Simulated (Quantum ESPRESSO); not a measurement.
## MgS (Niningerite): potentials for phonons

Wanted: the same phonon run on MgS (Niningerite) at several levels.

Calculated with Quantum ESPRESSO 7.5; DFT LDA, scalar-relativistic, plane waves, PseudoDojo norm-conserving pseudopotentials.

This is a report of a sequence of runs, with most program output left out.

**1. The structure**

Symmetry: Fm-3m, No. 225, cubic system. The conventional cell has a = 5.203 Å, b = 5.203 Å, c = 5.203 Å, α = 90.00°, β = 90.00°, γ = 90.00°. Mg has 6 S at 2.60 Å nearest. Nearest to S lie 6 Mg at 2.60 Å. Farther neighbours and most contacts between anions are not listed.

**2. A probe with smearing**

A cheap run with smearing and empty bands tells whether the crystal has a gap, which decides between fixed occupations and smearing later on.

File probe.in:

```
&control
   calculation = 'scf'
   prefix = 'x'
   outdir = './tmp'
   pseudo_dir = './pseudo'
   tprnfor = .true.
   tstress = .true.
   verbosity = 'high'
/
&system
   ibrav = 0
   nat = 2
   ntyp = 2
   ecutwfc = 84.0
   occupations = 'smearing'
   smearing = 'gaussian'
   degauss = 0.01
/
&electrons
   conv_thr = 1.0d-07
   mixing_beta = 0.7
   electron_maxstep = 100
/
ATOMIC_SPECIES
 Mg     24.3050  Mg.upf
 S      32.0600  S.upf
CELL_PARAMETERS angstrom
     0.000000000    2.601650000    2.601650000
     2.601650000    0.000000000    2.601650000
     2.601650000    2.601650000    0.000000000
ATOMIC_POSITIONS crystal
 Mg     0.000000000   0.000000000   0.000000000
 S      0.500000000   0.500000000   0.500000000
K_POINTS automatic
 6 6 6 0 0 0
```

The run is started by

```sh
OMP_NUM_THREADS=1 mpirun -n 4 pw.x -nk 4 -in probe.in > probe.out
```

Wall time 2.8 s (4 MPI ranks of Arm Neoverse V2, shared host).

Numbers from this step:

* volume per atom: 17.61 Å³
* pressure: -3.147 GPa
* gap on the k-mesh: 2.559 eV

A gap of 2.6 eV opens on this mesh, so the crystal is taken as an insulator; the start stands at -3.1 GPa.

**3. Relaxation**

The relaxation runs at a cutoff a fifth above that of the response, since stress converges more slowly with the basis than frequencies do. Forces and stress are brought to rest with tight thresholds.

File relax.in:

```
&control
   calculation = 'vc-relax'
   prefix = 'x'
   outdir = './tmp'
   pseudo_dir = './pseudo'
   tprnfor = .true.
   tstress = .true.
   forc_conv_thr = 2.0d-05
   etot_conv_thr = 1.0d-07
   nstep = 40
/
&system
   ibrav = 0
   nat = 2
   ntyp = 2
   ecutwfc = 101
   occupations = 'fixed'
   nbnd = 10
/
&electrons
   conv_thr = 1.0d-11
   mixing_beta = 0.7
   electron_maxstep = 100
/
&ions
/
&cell
   press_conv_thr = 0.2
/
ATOMIC_SPECIES
 Mg     24.3050  Mg.upf
 S      32.0600  S.upf
CELL_PARAMETERS angstrom
     0.000000000    2.601650000    2.601650000
     2.601650000    0.000000000    2.601650000
     2.601650000    2.601650000    0.000000000
ATOMIC_POSITIONS crystal
 Mg     0.000000000   0.000000000   0.000000000
 S      0.500000000   0.500000000   0.500000000
K_POINTS automatic
 6 6 6 0 0 0
```

The run is started by

```sh
OMP_NUM_THREADS=1 mpirun -n 4 pw.x -nk 4 -in relax.in > relax.out
```

Run time: 14 s. Hardware: 4 MPI ranks.

Relaxation path:

| step | energy less that of the first step (eV) | largest force (eV/Å) | pressure (GPa) | volume (Å³) |
| --- | --- | --- | --- | --- |
| 1 | 0.0000 | 0.0000 | -3.14 | 35.22 |
| 2 | -0.0090 | 0.0000 | -1.98 | 34.66 |
| 3 | -0.0144 | 0.0000 | -0.07 | 33.83 |
| 4 | -0.0144 | 0.0000 | 0.00 | 33.80 |
| 5 | -0.0144 | 0.0000 | 0.00 | 33.80 |
| 6 | -0.0144 | 0.0000 | 0.00 | 33.80 |

| conventional cell, symmetrised | before | after | change |
| --- | --- | --- | --- |
| a (Å) | 5.203 | 5.132 | -1.4 % |
| b (Å) | 5.203 | 5.132 | -1.4 % |
| c (Å) | 5.203 | 5.132 | -1.4 % |
| volume (Å³/atom) | 17.61 | 16.90 | -4.0 % |

Final coordinates:

```xyz
2
Lattice="0.0000 2.5662 2.5662 2.5662 0.0000 2.5662 2.5662 2.5662 0.0000" Properties=species:S:1:pos:R:3 pbc="T T T"
Mg    0.0000    0.0000    0.0000
S     2.5662    2.5662    2.5662
```

The last row of the table of steps is pw.x's closing run on a basis chosen anew for the final cell, so its energy can jump.

Read from the output:

- volume per atom: 16.90 Å³
- pressure: 0 GPa
- gap on the k-mesh: 2.644 eV

The volume changes by -4.0 % from the cell with which this run began.

**4. Self-consistent run for the response**

Perturbation theory inherits every error of the wavefunctions, so the threshold is set near the limit of the arithmetic. With a gap, occupations are fixed, which also allows the response to an electric field.

File scf.in:

```
&control
   calculation = 'scf'
   prefix = 'x'
   outdir = './tmp'
   pseudo_dir = './pseudo'
   tprnfor = .true.
   tstress = .true.
/
&system
   ibrav = 0
   nat = 2
   ntyp = 2
   ecutwfc = 84.0
   occupations = 'fixed'
   nbnd = 10
/
&electrons
   conv_thr = 1.0d-12
   mixing_beta = 0.7
   electron_maxstep = 100
/
ATOMIC_SPECIES
 Mg     24.3050  Mg.upf
 S      32.0600  S.upf
CELL_PARAMETERS angstrom
     0.000000000    2.566206456    2.566206456
     2.566206456    0.000000000    2.566206456
     2.566206456    2.566206456    0.000000000
ATOMIC_POSITIONS crystal
 Mg     0.000000000   0.000000000   0.000000000
 S      0.500000000   0.500000000   0.500000000
K_POINTS automatic
 6 6 6 0 0 0
```

The run is started by

```sh
OMP_NUM_THREADS=1 mpirun -n 4 pw.x -nk 4 -in scf.in > scf.out
```

Elapsed: 3.7 s, on 4 MPI ranks; 14 s of CPU time.

Read from the output:

- pressure: -0.015 GPa
- gap on the k-mesh: 2.645 eV

The cell stands at -0.015 GPa, close enough for phonons.

**5. Linear response at Γ**

At q = 0 one unit cell holds all displacements; symmetry groups them into irreducible representations that are solved one by one. The response to a field gives ε∞ and the Born charges, which polar modes need.

File ph.in:

```
phonons
&inputph
   prefix = 'x'
   outdir = './tmp'
   fildyn = 'g.dyn'
   tr2_ph = 1.0d-18
   epsil = .true.
/
0.000000000000 0.000000000000 0.000000000000
```

The run is started by

```sh
OMP_NUM_THREADS=1 mpirun -n 4 ph.x -nk 4 -in ph.in > ph.out
```

Wall time 62 s (4 MPI ranks); 4.1 min of CPU time.

Read from the output:

* miss of the charge sum rule: 0.08250 e
* largest acoustic frequency at the zone centre before the sum rule: 2.67 cm⁻¹
* highest optical zone-centre mode (no LO-TO term): 251.0 cm⁻¹
* lowest optical zone-centre mode: 251.0 cm⁻¹
* mean high-frequency dielectric constant: 5.855
* largest Born charge in size (third of the trace): 2.383 e

Born charge (rows field, columns displacement), before the sum rule (e), principal values of the symmetric part by kind of site:

| atom | atoms with these values | low | middle | high | mean |
| --- | --- | --- | --- | --- | --- |
| Mg1 | 1 | 2.30 | 2.30 | 2.30 | 2.30 |
| S2 | 1 | -2.38 | -2.38 | -2.38 | -2.38 |

In full for S2:

```
-2.38  0.00  0.00
 0.00 -2.38  0.00
 0.00  0.00 -2.38
```

High-frequency dielectric tensor:

```
5.86 0.00 0.00
0.00 5.86 0.00
0.00 0.00 5.86
```

The acoustic modes at Γ come out as far as 2.7 cm⁻¹ from zero, where they should vanish, a small numerical error; the Born charges miss their sum rule by 0.083 e, too much: mesh or cutoff is short for the field response.

**6. Zone-centre analysis**

A rigid shift of the crystal must cost nothing, but grids and finite bases break this; the acoustic sum rule is imposed before the matrix is diagonalised again. With Born charges the intensities follow, and the static dielectric tensor.

File dynmat.in:

```
&input
   fildyn = 'g.dyn'
   asr = 'simple'
   fileig = 'dynmat.eig'
   lperm = .true.
/
```

The run is started by

```sh
dynmat.x -in dynmat.in > dynmat.out
```

Elapsed: 0.52 s, on 1 thread.

This step gave:

```yaml
mean_static_dielectric_constant: 15.02
```

Unit eigenvectors of the mass-weighted matrix after the sum rule; no LO-TO term. The modes at Γ (shares of kinetic energy by element, %):

| mode | frequency (cm⁻¹) | symmetry | Mg % | S % |
| --- | --- | --- | --- | --- |
| 1 | 0.0 | acoustic | 43 | 57 |
| 2 | 0.0 | acoustic | 43 | 57 |
| 3 | 0.0 | acoustic | 43 | 57 |
| 4 | 251.0 | T1u | 57 | 43 |
| 5 | 251.0 | T1u | 57 | 43 |
| 6 | 251.0 | T1u | 57 | 43 |

Displacements in mode 6 (251.0 cm⁻¹), the largest set to 1:
```
Mg1  0.00  0.00  1.00
S2   0.00  0.00 -0.76
```

Degenerate modes summed, no LO-TO term. Infrared lines, with heights relative to the strongest:

| position (cm⁻¹) | lines merged | label | IR intensity, relative |
| --- | --- | --- | --- |
| 251 | 3 | T1u | 100 |

Static dielectric tensor (ions relaxed, fixed cell):

```
15.02  0.00  0.00
 0.00 15.02  0.00
 0.00  0.00 15.02
```

The rule moves no optical mode by more than 0.1 cm⁻¹.

**7. The LO-TO splitting (1 0 0)**

A longitudinal polar mode sets up a macroscopic field that stiffens it; the term hangs on the direction from which q goes to zero.

File dynmat.in:

```
&input
   fildyn = 'g.dyn'
   asr = 'simple'
   fileig = 'dynmat.eig'
   q(1) = 1.0
   q(2) = 0.0
   q(3) = 0.0
/
```

The run is started by

```sh
dynmat.x -in dynmat.in > dynmat.out
```

Run time: 0.52 s. Hardware: 1 thread.

Numbers from this step:

- highest mode moved by the LO-TO term: 402.0 cm⁻¹

Zone-centre frequencies as printed; negative means imaginary. Modes:

| mode | frequency (cm⁻¹) |
| --- | --- |
| 1 | 0 |
| 2 | 0 |
| 3 | 0 |
| 4 | 251 |
| 5 | 251 |
| 6 | 402 |

The field moves one mode, from 251 to 402 cm⁻¹; the others stay.

**8. Relaxation, LDA, GBRV ultrasoft**

Each level has its own equilibrium cell, and frequencies belong to that cell.

The potential files change with the level, under the same file names as before.

This step: DFT LDA, scalar-relativistic, plane waves, GBRV ultrasoft pseudopotentials (Quantum ESPRESSO 7.5).

Changes to relax.in since step 3:

```diff
@@ -15,3 +15,4 @@
    ntyp = 2
-   ecutwfc = 101
+   ecutwfc = 54
+   ecutrho = 324.0
    occupations = 'fixed'
@@ -33,5 +34,5 @@
 CELL_PARAMETERS angstrom
-     0.000000000    2.601650000    2.601650000
-     2.601650000    0.000000000    2.601650000
-     2.601650000    2.601650000    0.000000000
+     0.000000000    2.566206456    2.566206456
+     2.566206456    0.000000000    2.566206456
+     2.566206456    2.566206456    0.000000000
 ATOMIC_POSITIONS crystal
```

The run is started by

```sh
OMP_NUM_THREADS=1 mpirun -n 4 pw.x -nk 4 -in relax.in > relax.out
```

Elapsed: 9.4 s, on 4 MPI ranks.

Little changed from the start: no atom moved by 0.005 Å and no cell edge by 0.1 %.

Read from the output:

```
volume per atom   : 16.87 Å³
pressure          : -0.001 GPa
gap on the k-mesh : 2.646 eV
```

**9. Ground state, LDA, GBRV ultrasoft**

Changes to scf.in since step 4:

```diff
@@ -12,3 +12,4 @@
    ntyp = 2
-   ecutwfc = 84.0
+   ecutwfc = 45.0
+   ecutrho = 270.0
    occupations = 'fixed'
@@ -25,5 +26,5 @@
 CELL_PARAMETERS angstrom
-     0.000000000    2.566206456    2.566206456
-     2.566206456    0.000000000    2.566206456
-     2.566206456    2.566206456    0.000000000
+     0.000000000    2.564685954    2.564685954
+     2.564685954    0.000000000    2.564685954
+     2.564685954    2.564685954    0.000000000
 ATOMIC_POSITIONS crystal
```

The run is started by

```sh
OMP_NUM_THREADS=1 mpirun -n 4 pw.x -nk 4 -in scf.in > scf.out
```

It took 2.9 s on 4 MPI ranks.

This step gave:

- pressure: -0.05100 GPa

**10. Linear response at Γ, LDA, GBRV ultrasoft**

It starts from a fresh copy of the ground state of step 9.

ph.in is that of step 5.

The run is started by

```sh
OMP_NUM_THREADS=1 mpirun -n 4 ph.x -nk 4 -in ph.in > ph.out
```

Wall time 29 s (4 MPI ranks).

This step gave:

```
miss of the charge sum rule                                       : 0.08274 e
largest acoustic frequency at the zone centre before the sum rule : -9.4 cm⁻¹
highest optical zone-centre mode (no LO-TO term)                  : 251.7 cm⁻¹
lowest optical zone-centre mode                                   : 251.7 cm⁻¹
mean high-frequency dielectric constant                           : 5.854
largest Born charge in size (third of the trace)                  : 2.378 e
```

Born charge (rows field, columns displacement), before the sum rule (e), principal values of the symmetric part by kind of site:

| atom | atoms with these values | low | middle | high | mean |
| --- | --- | --- | --- | --- | --- |
| Mg1 | 1 | 2.30 | 2.30 | 2.30 | 2.30 |
| S2 | 1 | -2.38 | -2.38 | -2.38 | -2.38 |

In full for S2:

```
-2.38  0.00  0.00
 0.00 -2.38  0.00
 0.00  0.00 -2.38
```

The acoustic modes at Γ come out as far as 9.4 cm⁻¹ from zero, where they should vanish, a small numerical error; the Born charges miss their sum rule by 0.083 e, too much: mesh or cutoff is short for the field response.

**11. Zone-centre analysis, LDA, GBRV ultrasoft**

File dynmat.in:

```
&input
   fildyn = 'g.dyn'
   asr = 'simple'
   fileig = 'dynmat.eig'
   lperm = .true.
/
```

The run is started by

```sh
dynmat.x -in dynmat.in > dynmat.out
```

Elapsed: 0.52 s, on 1 thread.

Numbers from this step:

- highest optical zone-centre mode (no LO-TO term): 251.9 cm⁻¹
- lowest optical zone-centre mode: 251.9 cm⁻¹
- mean static dielectric constant: 14.94

Unit eigenvectors of the mass-weighted matrix after the sum rule; no LO-TO term. The modes at Γ (shares of kinetic energy by element, %):

| mode | frequency (cm⁻¹) | symmetry | Mg % | S % |
| --- | --- | --- | --- | --- |
| 1 | 0.0 | acoustic | 43 | 57 |
| 2 | 0.0 | acoustic | 43 | 57 |
| 3 | 0.0 | acoustic | 43 | 57 |
| 4 | 251.9 | T1u | 57 | 43 |
| 5 | 251.9 | T1u | 57 | 43 |
| 6 | 251.9 | T1u | 57 | 43 |

With LDA and GBRV ultrasoft the highest optical mode lies at 252 cm⁻¹, +0.4 % from the first level, in a cell 0.2 % smaller.

**12. The LO-TO splitting (0 0 1)**

File dynmat.in:

```
&input
   fildyn = 'g.dyn'
   asr = 'simple'
   fileig = 'dynmat.eig'
   q(1) = 0.0
   q(2) = 0.0
   q(3) = 1.0
/
```

The run is started by

```sh
dynmat.x -in dynmat.in > dynmat.out
```

Run time: 0.52 s. Hardware: 1 thread.

This step gave:

| Property | Result |
| --- | --- |
| highest mode moved by the LO-TO term | 402.3 cm⁻¹ |

Zone-centre frequencies as printed; negative means imaginary. Modes:

| mode | frequency (cm⁻¹) |
| --- | --- |
| 1 | 0 |
| 2 | 0 |
| 3 | 0 |
| 4 | 251.9 |
| 5 | 251.9 |
| 6 | 402.3 |

The field moves one mode, from 252 to 402 cm⁻¹; the others stay.

**13. The ladder**

Simple sum rule. Levels:

| functional | potentials | ecutwfc (Ry) | k mesh | volume (Å³/atom) | pressure (GPa) | gap (eV) | optical mode 1 (cm⁻¹) | optical mode 2 (cm⁻¹) | optical mode 3 (cm⁻¹) | mean ε∞ | CPU time (s) |
| --- | --- | --- | --- | --- | --- | --- | --- | --- | --- | --- | --- |
| LDA | PseudoDojo norm-conserving | 84 | 6x6x6 | 16.9 | -0.01 | 2.645 | 251 | 251 | 251 | 5.855 | 260.3 |
| LDA | GBRV ultrasoft | 45 | 6x6x6 | 16.87 | -0.05 | 2.646 | 251.9 | 251.9 | 251.9 | 5.854 | 126.4 |

**14. Outcome**

```
space group after relaxation                                                            : Fm-3m
volume per atom                                                                         : 16.9 Å³
gap on the k-mesh                                                                       : 2.64 eV
highest optical zone-centre mode (no LO-TO term)                                        : 251.0 cm⁻¹
highest mode moved by the LO-TO term (probably not converged in the k mesh)             : 402.0 cm⁻¹
mean high-frequency dielectric constant (probably not converged in the k mesh)          : 5.86
largest Born charge in size (third of the trace) (probably not converged in the k mesh) : 2.38 e
mean static dielectric constant (probably not converged in the k mesh)                  : 15.0
imaginary optical modes at the zone centre, first level (no q mesh in this session)     : none
highest listed optical mode, LDA with PseudoDojo NC                                     : 251.0 cm⁻¹
highest listed optical mode, LDA with GBRV ultrasoft                                    : 251.9 cm⁻¹
```

Counted from their means, the levels span 0.2 % in volume and 0.4 % in the highest listed mode, with one functional throughout. Left out of this account: PBE with PseudoDojo NC, since it is gradient-corrected and no frozen-mode check or second program bears its response out. What is said of the levels holds for those shown. At the LDA level the optical modes of MgS (Niningerite) at the zone centre (no LO-TO term) lie at 251 cm⁻¹. Along the directions run, the highest mode that the macroscopic field moves lies at 402 cm⁻¹. Lattice motion raises the mean dielectric constant from 5.855 to 15.02. The Born charges miss their sum rule by 0.083 e, a sign that the k mesh or the cutoff is short for the field response. ε∞, the Born charges and what follows from them are probably not converged in the k mesh. The Lyddane-Sachs-Teller relation holds: (ωLO/ωTO)² is 2.57 and ε₀/ε∞ is 2.57. These are harmonic frequencies at zero temperature: anharmonic shifts and linewidths and thermal expansion are left out. The LDA runs differ in the fit of the correlation energy, Perdew-Zunger in some and Perdew-Wang in others.

[Host names and launcher messages were left out of these logs when they were recorded.]

[Logs are printed without paths, hosts, clocks, repeated set-up lines and the standing remarks that a program may print on its own settings, such as how far it seeks lower states.]

[Hosts, paths, dates, database ids (printed as entryN), source tags and the programs' standing remarks are cut or masked in the printed files.]
